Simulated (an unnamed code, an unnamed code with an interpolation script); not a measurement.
# MoS2 (P6_3/mmc): what limits a Wannier interpolation of GW

How do the Wannier model and the GW settings move the interpolated bands of MoS2 (P6_3/mmc)?

Program: the unnamed code. Level of theory: maximally localised Wannier functions, LDA, plane waves, PAW; PAW set soft_1. Results are calculated unless marked as measured.

The database entry behind the starting cell differs from later determinations by our own check (about 0.3 % long), so it need not match the best structure at ambient conditions.

## (1) Starting point

Symmetry: P6_3/mmc, No. 194, hexagonal system. Conventional cell: a = 3.169 Å, b = 3.169 Å, c = 12.324 Å, α = 90.00°, β = 90.00°, γ = 120.00°. Nearest to Mo lie 6 S at 2.41 Å. Nearest to S lie 3 Mo at 2.41 Å. Farther neighbours and most contacts between anions are not listed.

The cell and positions come from the Crystallography Open Database and are kept as given unless a step says otherwise.

## (2) Wannier model on 12×12×4

Localised functions give a small Hamiltonian that interpolates between mesh points at no cost.

File input.yaml:

```yaml
crystal:
  lattice:
    - [3.169, 0.0, 0.0]
    - [-1.5845, 2.7444345, 0.0]
    - [0.0, 0.0, 12.324]
  atoms:
    - { symbol: Mo, position: [0.33333333, 0.66666667, 0.25] }
    - { symbol: Mo, position: [0.66666667, 0.33333333, 0.75] }
    - { symbol: S, position: [0.33333333, 0.66666667, 0.623] }
    - { symbol: S, position: [0.66666667, 0.33333333, 0.123] }
    - { symbol: S, position: [0.33333333, 0.66666667, 0.877] }
    - { symbol: S, position: [0.66666667, 0.33333333, 0.377] }
kpoints:
  mp_grid: { grid: [6, 6, 2] }
hamiltonian:
  xc: lda
  pseudopotentials: { kind: paw, paw: { folder: soft_1 }, xc_functional: pbe }
scf:
  occupations: { method: fixed }
  n_extra_bands: 57
output:
  wannier:
    kmesh: [12, 12, 4]
    projections: [{ species: Mo, l: d, shell: 4 }, { species: S, l: p, shell: 3 }]
    minimise: true
    write_hr: true
    seedname: w
    conv_tol: 1.0e-06
    max_iter: 20000
    stability_check: false
    disentanglement:
      window: [3.61, 15.98]
      frozen_window: [3.61, 12.88]
      conv_tol: 1.0e-08
```

Started as:

```sh
> dft run input.yaml --threads 3 --pin off --max-ram 92160MiB --backend cuda --events-out ev --progress --plain --runs-dir out --devices 1 --max-vram 13GiB
```

Numbers of over 12 decimals in the logs are rounded to 6 here.

The program printed:

```text
scf.n_extra_bands = 57 over 26 filled bands (N_el = 52.0): the run solves 83 bands
GPUs: using 1 of 1 available (devices: 1).
Engine: dft, x86_64-unknown-linux-gnu
Pseudopotentials: kind: paw
Pseudopotential: Mo, paw, valence charge 14, recommended cutoff 420 eV (normal), soft_1/Mo.paw
Pseudopotential: S, paw, valence charge 6, recommended cutoff 420 eV (normal), soft_1/S.paw
Functional definition: SPW92
  exchange = slater_x
  correlation = pw_c
device memory: the entry about to start is reckoned to put 3.5 GiB on a device that reports 47.9 GiB free (of which the cap on the GPU budget leaves the run 13.0 GiB)
GPU FFT provider: cuFFT
GPU libraries: cuBLAS 13.8.2, cuFFT 12.4.0, cuSOLVER 12.3.4
Crystal: 6 atoms, lattice volume = 107.183 Å³
Basis set: ecut = 420 eV, 2081 PW (Γ)
Bands: 83, of which v1, the nominal top of the filled ones, is band 26 counted from 1 (25 counted from 0)
Symmetry: 24 space group operations
Space group: P63/mmc (ITA 194), of the structure as read, at distance tolerance 4.8e-5 Å
k-points: 14 of 72
Non-local potential: Mo, projectors of the file, l = 0: 3, l = 1: 2, l = 2: 2, l = 3: 1
Non-local potential: S, projectors of the file, l = 0: 2, l = 1: 2, l = 2: 1
PAW form: soft (Blöchl's): semilocal exchange-correlation on the pseudo side does not see the compensation charge
PAW frozen core: Mo, regenerated for the run's functional, and the local potential with it (the file was generated under x = pbe(κ = 0.804, μ = 0.219515), c = pbe(β = 0.066725))
PAW frozen core: S, regenerated for the run's functional, and the local potential with it (the file was generated under x = pbe(κ = 0.804, μ = 0.219515), c = pbe(β = 0.066725))
PAW one-centre angular grid: Mo, 590 points (default); XC on 64 Gauss nodes
PAW one-centre angular grid: S, 110 points (default); XC on 64 Gauss nodes
Initial density: superposition of atomic densities (chi_scale 0.1, normalization cell, long waves kept (reshape's long-wave potential 0.07 eV rms))
Initial wavefunctions: pseudopotential atomic-orbital guess
GPU buffer pool allocated for 51840 grid points (all kernels)
GPU transforms: local potential and band sums: pruned to the plane-wave sphere, on 24×24×90
Functional: x = slater, c = lda
SCF iter   1: F=—  HF=-13171.447905 eV  |F-HF|=—  |Δ(HF+E_count)|=         —  Δρ=6.06e-2  dr2=4.94e0  ethr=3.10e-3  ⟨swp⟩=4.9  Hψ=4247  notcnv=0  defer=745
preconditioner: auto → Resta (q_TF=auto, 2.418 Å⁻¹)  ε∞=2.0  [insulator: Δε(μ)=0.722 eV  Ē_g=21.619 eV  n_scr=26 (ndim 8)  ℏωp=21.5 eV  f_vac=0.001  ε∞_Penn≈2.0]
SCF iter   2: F=—  HF=-13170.010605 eV  |F-HF|=—  |Δ(HF+E_count)|=    1.44e0  Δρ=2.57e-2  dr2=1.44e0  ethr=3.10e-3  ⟨swp⟩=2.9  Hψ=1758  notcnv=0  defer=712
[...]
E_local      = -3931.225545  (includes V_loc(G=0)·N_el)
  E_nonlocal   = 448.244746
  E_hartree    = 1514.212841
  E_xc         = -703.825772
  E_vxc        = -771.292124  (∫ρ·V_xc dr)
  E_paw        = -8506.719458  (= ΣΔE_a)
  E_vpaw       = -366.431073  (= ΣTr[D̂ρ^β])
  E_aug_tail   = 0.000079  (compensation charges beyond the density's cutoff)
  E_ewald      = -3261.216447
  E_core_change = 1.558422  (= ΣΔE_core)
  E_smearing   = -0.000000  (= −TS)
  E_closure    = -0.000000  (closes the sum)
  Σ components = -13169.755263   (vs F -13169.755263, Δ=0.00e0)
--- Band table (eV; the first three rows and the last of 14) ---
  k-point 0: bands = [... 22 lower, 8.5226, 9.4592, 9.5018, 10.6630, 12.7417, 12.7417, 12.7693, 12.7693, ... 53 higher]
  k-point 1: bands = [... 22 lower, 8.4992, 8.4992, 10.3940, 10.3940, 12.7471, 12.7471, 12.7471, 12.7471, ... 53 higher]
  k-point 2: bands = [... 22 lower, 8.5980, 9.4368, 9.5295, 9.8814, 12.1042, 12.4713, 12.5010, 12.7002, ... 53 higher]
  k-point 13: bands = [... 22 lower, 7.8083, 7.8083, 9.9353, 9.9353, 11.6813, 11.6813, 12.8847, 12.8847, ... 53 higher]
Wannier search: line search 1 of at most 20000: gauge-dependent spread (as the search counts it) 2.6834018 Å², largest recent change 2.8e-1 Å² against conv_tol 1.0e-6 Å², 0 stops escaped
Wannier search: line search 100 of at most 20000: gauge-dependent spread (as the search counts it) 2.3031744 Å², largest recent change 2.9e-6 Å² against conv_tol 1.0e-6 Å², 0 stops escaped
Wannier search: line search 200 of at most 20000: gauge-dependent spread (as the search counts it) 2.3029145 Å², largest recent change 3.2e-6 Å² against conv_tol 1.0e-6 Å², 0 stops escaped
Wannier search: line search 300 of at most 20000: gauge-dependent spread (as the search counts it) 2.3026654 Å², largest recent change 3.0e-6 Å² against conv_tol 1.0e-6 Å², 0 stops escaped
Wannier search: line search 400 of at most 20000: gauge-dependent spread (as the search counts it) 2.3024241 Å², largest recent change 2.6e-6 Å² against conv_tol 1.0e-6 Å², 0 stops escaped
Wannier search: line search 500 of at most 20000: gauge-dependent spread (as the search counts it) 2.3021874 Å², largest recent change 2.9e-6 Å² against conv_tol 1.0e-6 Å², 0 stops escaped
Wannier search: line search 600 of at most 20000: gauge-dependent spread (as the search counts it) 2.3019618 Å², largest recent change 2.7e-6 Å² against conv_tol 1.0e-6 Å², 0 stops escaped
Wannier search: line search 700 of at most 20000: gauge-dependent spread (as the search counts it) 2.3017444 Å², largest recent change 2.3e-6 Å² against conv_tol 1.0e-6 Å², 0 stops escaped
[...]
Wannier search: line search 1900 of at most 20000: gauge-dependent spread (as the search counts it) 2.2996693 Å², largest recent change 1.4e-6 Å² against conv_tol 1.0e-6 Å², 0 stops escaped
Wannier search: line search 2000 of at most 20000: gauge-dependent spread (as the search counts it) 2.2995349 Å², largest recent change 1.7e-6 Å² against conv_tol 1.0e-6 Å², 0 stops escaped
Wannier search: line search 2100 of at most 20000: gauge-dependent spread (as the search counts it) 2.2994091 Å², largest recent change 1.6e-6 Å² against conv_tol 1.0e-6 Å², 0 stops escaped
Wannier search: line search 2200 of at most 20000: gauge-dependent spread (as the search counts it) 2.2992882 Å², largest recent change 1.3e-6 Å² against conv_tol 1.0e-6 Å², 0 stops escaped
[key lines of the parts left out:]
SCF converged after 8 iterations
Free energy (F): -13169.755263 eV
Fermi energy:    10.663017 eV
```

It took 63 s on 1 × NVIDIA H100 80GB HBM3 (shared by 6 runs) with 3 threads of AMD EPYC 7R13 (Zen 3), shared host; peak memory 1.5 GiB.

In the SCF lines HF is the Harris–Foulkes energy and dr2 the Hartree energy of the density residual, in eV; the loop may stop once dr2 is under the threshold and the program's other checks hold. Hψ counts applications of the Hamiltonian.

This step gave:

* gauge-invariant spread: 36.57 Å²
* diagonal spread: 0.06167 Å²
* off-diagonal spread: 2.238 Å²
* total spread: 38.86 Å²
* least projectability: 0.4815
* localisation steps: 2270
* disentanglement steps: 4
* r.m.s. interpolation error: 1.59e-4 eV
* r.m.s. error near the gap: 2.27e-4 eV

Near the gap the model misses directly solved bands by 0.2 meV r.m.s. and by 3 meV at most in the window tested. This tests the starting bands, not the corrections carried with them.

## (3) Wannier model on 6×6×2

Changes to input.yaml since step 2:

```diff
@@ -22,3 +22,3 @@
   wannier:
-    kmesh: [12, 12, 4]
+    kmesh: [6, 6, 2]
     projections: [{ species: Mo, l: d, shell: 4 }, { species: S, l: p, shell: 3 }]
```

The program printed:

```text
[...]
GPUs: using 1 of 1 available (devices: 1).
[...]
GPU FFT provider: cuFFT
GPU libraries: cuBLAS 13.8.2, cuFFT 12.4.0, cuSOLVER 12.3.4
Crystal: 6 atoms, lattice volume = 107.183 Å³
Basis set: ecut = 420 eV, 2081 PW (Γ)
Bands: 83, of which v1, the nominal top of the filled ones, is band 26 counted from 1 (25 counted from 0)
Symmetry: 24 space group operations
[...]
k-points: 14 of 72
[...]
GPU buffer pool allocated for 51840 grid points (all kernels)
[...]
SCF iter   1: F=—  HF=-13171.447905 eV  |F-HF|=—  |Δ(HF+E_count)|=         —  Δρ=6.06e-2  dr2=4.94e0  ethr=3.10e-3  ⟨swp⟩=4.9  Hψ=4247  notcnv=0  defer=745
[...]
SCF iter   8: F=-13169.755263 eV  HF=-13169.755263 eV  |F-HF|=1.94e-8  |Δ(HF+E_count)|=   9.22e-8  Δρ=8.63e-6  dr2=5.11e-8  ethr=1.92e-10  ⟨swp⟩=12.6  Hψ=9244  notcnv=0
SCF 1 converged in 8 iterations: F = -13169.755263 eV  dr2 = 5.11e-8
[...]
NSCF: frozen V_eff on 14 k-points
[...]
SCF converged after 8 iterations
Free energy (F): -13169.755263 eV
[...]
Internal energy: -13169.755263 eV  (E = F + TS)
E sigma→0 (E₀):  -13169.755263 eV
Fermi energy:    10.663017 eV
[...]
--- Band table (eV; the first three rows and the last of 14) ---
  k-point 0: bands = [... 22 lower, 8.5226, 9.4592, 9.5018, 10.6630, 12.7417, 12.7417, 12.7693, 12.7693, ... 53 higher]
  k-point 1: bands = [... 22 lower, 8.4992, 8.4992, 10.3940, 10.3940, 12.7471, 12.7471, 12.7471, 12.7471, ... 53 higher]
  k-point 2: bands = [... 22 lower, 8.5980, 9.4368, 9.5295, 9.8814, 12.1042, 12.4713, 12.5010, 12.7002, ... 53 higher]
  k-point 13: bands = [... 22 lower, 7.8083, 7.8083, 9.9353, 9.9353, 11.6813, 11.6813, 12.8847, 12.8847, ... 53 higher]
[...]
WARN: <dir> 496 periodic images of 448 elements of H(R) lie 4.88e-4 to 1.95e-3 Å beyond their element's nearest image, near the 9.77e-4 Å window within which an element is shared among its images; whether they share it moves the interpolated H(k) by 5.6e-3 eV (Frobenius norm, root mean square over the Brillouin zone); at the model's own mesh points H(k) does not change
```

Elapsed: 16 s, on 1 × NVIDIA H100 80GB HBM3 (shared by 6 runs) with 3 threads; peak memory 0.98 GiB; 16 s of CPU time.

This step gave:

* gauge-invariant spread: 34.32 Å²
* diagonal spread: 0.05277 Å²
* off-diagonal spread: 2.322 Å²
* total spread: 36.69 Å²
* least projectability: 0.4859
* localisation steps: 2312
* disentanglement steps: 3
* r.m.s. interpolation error: 0.004631 eV
* r.m.s. error near the gap: 0.005966 eV

Near the gap the model misses directly solved bands by 6.0 meV r.m.s. and by 36 meV at most in the window tested. This tests the starting bands, not the corrections carried with them.

Frozen up to 2.21 eV; above it the model need not follow the bands. The electronic bands at the labelled points (eV, zero at the valence-band top; v1 is the highest filled band, c1 the lowest empty one):

```
    point     v4     v3     v2     v1    c1    c2    c3    c4
        Γ  -2.14  -1.20  -1.16   0.00  2.08  2.08  2.11  2.11
  halfway  -2.31  -1.58  -1.53  -1.38  1.11  1.58  1.78  2.00
        M  -1.72  -1.52  -1.42  -1.29  1.57  1.62  1.95  2.23
  halfway  -2.77  -2.32  -1.11  -0.92  1.42  1.53  2.22  2.35
        K  -2.67  -2.67  -0.80  -0.63  1.02  1.02  1.74  2.80
  halfway  -1.79  -1.57  -1.50  -1.48  0.81  1.60  1.68  1.72
        Γ  -2.14  -1.20  -1.16   0.00  2.08  2.08  2.11  2.11
  halfway  -2.15  -1.86  -0.64  -0.06  2.08  2.08  2.10  2.10
        A  -2.16  -2.16  -0.27  -0.27  2.08  2.08  2.08  2.08
  halfway  -2.06  -2.06  -1.40  -1.40  1.48  1.48  1.67  1.67
        L  -1.62  -1.62  -1.35  -1.35  1.59  1.59  2.10  2.10
  halfway  -2.59  -2.59  -1.00  -1.00  1.48  1.48  2.25  2.25
        H  -2.85  -2.85  -0.73  -0.73  1.02  1.02  2.22  2.22
  halfway  -1.74  -1.74  -1.49  -1.49  1.16  1.16  1.78  1.78
        A  -2.16  -2.16  -0.27  -0.27  2.08  2.08  2.08  2.08
jump to L  -1.62  -1.62  -1.35  -1.35  1.59  1.59  2.10  2.10
  halfway  -1.69  -1.55  -1.40  -1.31  1.58  1.61  2.00  2.20
        M  -1.72  -1.52  -1.42  -1.29  1.57  1.62  1.95  2.23
jump to H  -2.85  -2.85  -0.73  -0.73  1.02  1.02  2.22  2.22
  halfway  -2.75  -2.75  -0.78  -0.66  1.02  1.02  1.87  2.64
        K  -2.67  -2.67  -0.80  -0.63  1.02  1.02  1.74  2.80
```

The same for Kohn-Sham, solved directly:

```
point     v4     v3     v2     v1    c1    c2    c3    c4
    Γ  -2.14  -1.20  -1.16   0.00  2.08  2.08  2.11  2.11
    M  -1.72  -1.52  -1.42  -1.29  1.57  1.62  1.95  2.23
    K  -2.67  -2.67  -0.80  -0.63  1.02  1.02  1.74  2.80
    Γ  -2.14  -1.20  -1.16   0.00  2.08  2.08  2.11  2.11
    A  -2.16  -2.16  -0.27  -0.27  2.08  2.08  2.08  2.08
    L  -1.62  -1.62  -1.35  -1.35  1.59  1.59  2.10  2.10
    H  -2.85  -2.85  -0.73  -0.73  1.02  1.02  2.22  2.22
    A  -2.16  -2.16  -0.27  -0.27  2.08  2.08  2.08  2.08
    L  -1.62  -1.62  -1.35  -1.35  1.59  1.59  2.10  2.10
    M  -1.72  -1.52  -1.42  -1.29  1.57  1.62  1.95  2.23
    H  -2.85  -2.85  -0.73  -0.73  1.02  1.02  2.22  2.22
    K  -2.67  -2.67  -0.80  -0.63  1.02  1.02  1.74  2.80
```

## (4) A faulty Wannier input

This step: maximally localised Wannier functions, LDA, plane waves, PAW.

Changes to input.yaml since step 3:

```diff
@@ -28,3 +28,3 @@
     conv_tol: 1.0e-06
-    max_iter: 20000
+    max_iter: 3
     stability_check: false
```

Started as:

```sh
> dft run input.yaml --threads 3 --pin off --max-ram 92160MiB --backend cpu --events-out ev --progress --plain --runs-dir out
```

The program printed:

```text
Error: invalid value for `output.wannier.max_iter`: must be ≥ 5; got 3
```

Run time: 0.12 s. Hardware: 3 threads; peak memory 0.08 GiB.

The program refused the input before any cycle.

The program's message: “Error: invalid value for `output.wannier.max_iter`: must be ≥ 5; got 3”

The fault put into this input: too few iterations.

## (5) G0W0: 6×6×2 mesh, 492 empty bands, screening to 160 eV, PAW set soft_1 files

G0W0 replaces the xc potential by the self-energy, built once from these orbitals. Only a window of levels is corrected, while the sums run over the empty bands that the input names.

This step: G0W0 on LDA, plane waves, PAW; PAW set soft_1.

input.yaml, the sections that differ from step 4:

```yaml
scf:
  occupations: { method: fixed }
gw:
  n_empty_bands: 492
  ecut_chi: 160.0
  qp_bands: [v14, c6]
  screening: { model: contour_deformation }
# crystal, kpoints, hamiltonian: as in step 4
# output: removed
```

Started as:

```sh
> dft run input.yaml --threads 3 --pin off --max-ram 92160MiB --backend cuda --events-out ev --progress --plain --runs-dir out --devices 1 --max-vram 13GiB
```

The program printed:

```text
GPUs: using 1 of 1 available (devices: 1).
[...]
GPU FFT provider: cuFFT
GPU libraries: cuBLAS 13.8.2, cuFFT 12.4.0, cuSOLVER 12.3.4
Crystal: 6 atoms, lattice volume = 107.183 Å³
Basis set: ecut = 420 eV, 2081 PW (Γ)
Bands: 32, of which v1, the nominal top of the filled ones, is band 26 counted from 1 (25 counted from 0)
Symmetry: 24 space group operations
[...]
k-points: 14 of 72
[...]
0    20      8.4759   -20.2360     1.3944   -18.8010  0.7346     8.4353     8.4353  root
[...]
13    29     12.8847   -12.4573    -4.7923   -17.7821  0.7427    13.4237    13.4172  root
    13    30     12.8847   -12.4573    -4.7923   -17.7821  0.7427    13.4237    13.4172  root
    13    31     13.5055   -15.1226    -5.3508   -20.9450  0.6911    13.9883    13.9771  root
    13    32     13.5055   -15.1226    -5.3508   -20.9450  0.6911    13.9883    13.9771  root
[key lines of the parts left out:]
SCF converged after 8 iterations
Free energy (F): -13169.755263 eV
Fermi energy:    10.663038 eV
```

Wall time 2.3 min (1 × NVIDIA H100 80GB HBM3 (shared by 6 runs) with 3 threads); peak memory 1.7 GiB.

The G0W0 gap on the mesh is 1.219 eV.

## (6) G0W0: 3×3×1 mesh, 492 empty bands, screening to 160 eV, PAW set soft_1 files

Changes to input.yaml since step 5:

```diff
@@ -13,3 +13,3 @@
 kpoints:
-  mp_grid: { grid: [6, 6, 2] }
+  mp_grid: { grid: [3, 3, 1] }
 hamiltonian:
```

The program printed:

```text
GPUs: using 1 of 1 available (devices: 1).
[...]
GPU FFT provider: cuFFT
GPU libraries: cuBLAS 13.8.2, cuFFT 12.4.0, cuSOLVER 12.3.4
Crystal: 6 atoms, lattice volume = 107.183 Å³
Basis set: ecut = 420 eV, 2081 PW (Γ)
Bands: 32, of which v1, the nominal top of the filled ones, is band 26 counted from 1 (25 counted from 0)
Symmetry: 24 space group operations
[...]
k-points: 3 of 9
[...]
0    20      8.5038   -20.5388     1.7179   -18.7484  0.7229     8.4312     8.4314  root
[...]
2    29     12.4193   -11.6897    -4.6981   -16.8751  0.7419    12.9132    12.9066  root
     2    30     13.5173   -13.4287    -5.2792   -19.2579  0.7104    14.0743    14.0672  root
     2    31     13.5415   -14.9248    -5.2794   -20.6684  0.6862    14.0188    14.0057  root
     2    32     13.5415   -14.9248    -5.2794   -20.6684  0.6862    14.0188    14.0057  root
[key lines of the parts left out:]
SCF converged after 8 iterations
Free energy (F): -13169.748159 eV
Fermi energy:    10.672029 eV
```

Run time: 13 s. Hardware: 1 × NVIDIA H100 80GB HBM3 (shared by 6 runs) with 3 threads; peak memory 1.2 GiB.

The G0W0 gap on the mesh is 1.603 eV.

(Continued in part 2 of 2.)

[Paths, hosts, dates, memory and timing lines, banners, echoed tables and standing remarks are left out of the program output.]

[Logs are printed without paths, hosts, clocks, repeated set-up lines and the standing remarks that a program may print on its own settings, such as how far it seeks lower states.]

[Runs of the session that timed out or met a known fault of the program may be left out.]

[Hosts, paths, dates, database ids (printed as entryN), source tags and the programs' standing remarks are cut or masked in the printed files.]
